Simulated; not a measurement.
# Direct or indirect: AlAs (F-43m)

```
As Al
1.0
     0.00000    2.83040    2.83040
     2.83040    0.00000    2.83040
     2.83040    2.83040    0.00000
As Al
1 1
Direct
  0.75000 0.75000 0.75000
  0.00000 0.00000 0.00000
```

Method: PBE, independent particles, without spin-orbit coupling, line width 0.2 eV (Gaussian). The band structure gives a fundamental gap of 1.44 eV. The spectrum of vertical transitions near the edge:

```csv
E (eV),"Im ε, E ∥ xyz"
0.96,0.00
1.08,0.00
1.20,0.00
1.32,0.00
1.44,0.00
1.56,0.00
1.68,0.00
1.80,0.01
1.92,0.06
2.04,0.20
2.16,0.41
2.28,0.63
2.40,0.82
2.52,1.01
2.64,1.26
2.76,1.86
2.88,3.51
3.00,6.52
3.12,9.60
3.24,11.12
3.36,11.27
```

(1) Is the gap direct or indirect, and about where do vertical transitions set in?

Answers

(1) Indirect, by the band path, whose least direct gap is 2.05 eV. The curves fit this: they stay near zero above 1.44 eV and rise only from about 2.1 eV, though a forbidden direct transition would look alike. Lines are broadened by 0.2 eV, which spreads the edge, and phonons, which would give weak absorption from the fundamental gap up, are left out.

What the underlying runs cost (PBE, AlAs, 2 atoms, k-mesh 7×7×7, cutoff 420 eV), all on 4 threads of Intel Xeon Platinum 8375C at 2.90GHz (Ice Lake), shared host:

| run | dense mesh | wall time |
| --- | --- | --- |
| SCF and bands | – | 0.74 s |
| SCF and optical response | 12×12×12 | 6 s |

[Logs are printed without paths, hosts, clocks, repeated set-up lines and the standing remarks that a program may print on its own settings, such as how far it seeks lower states.]
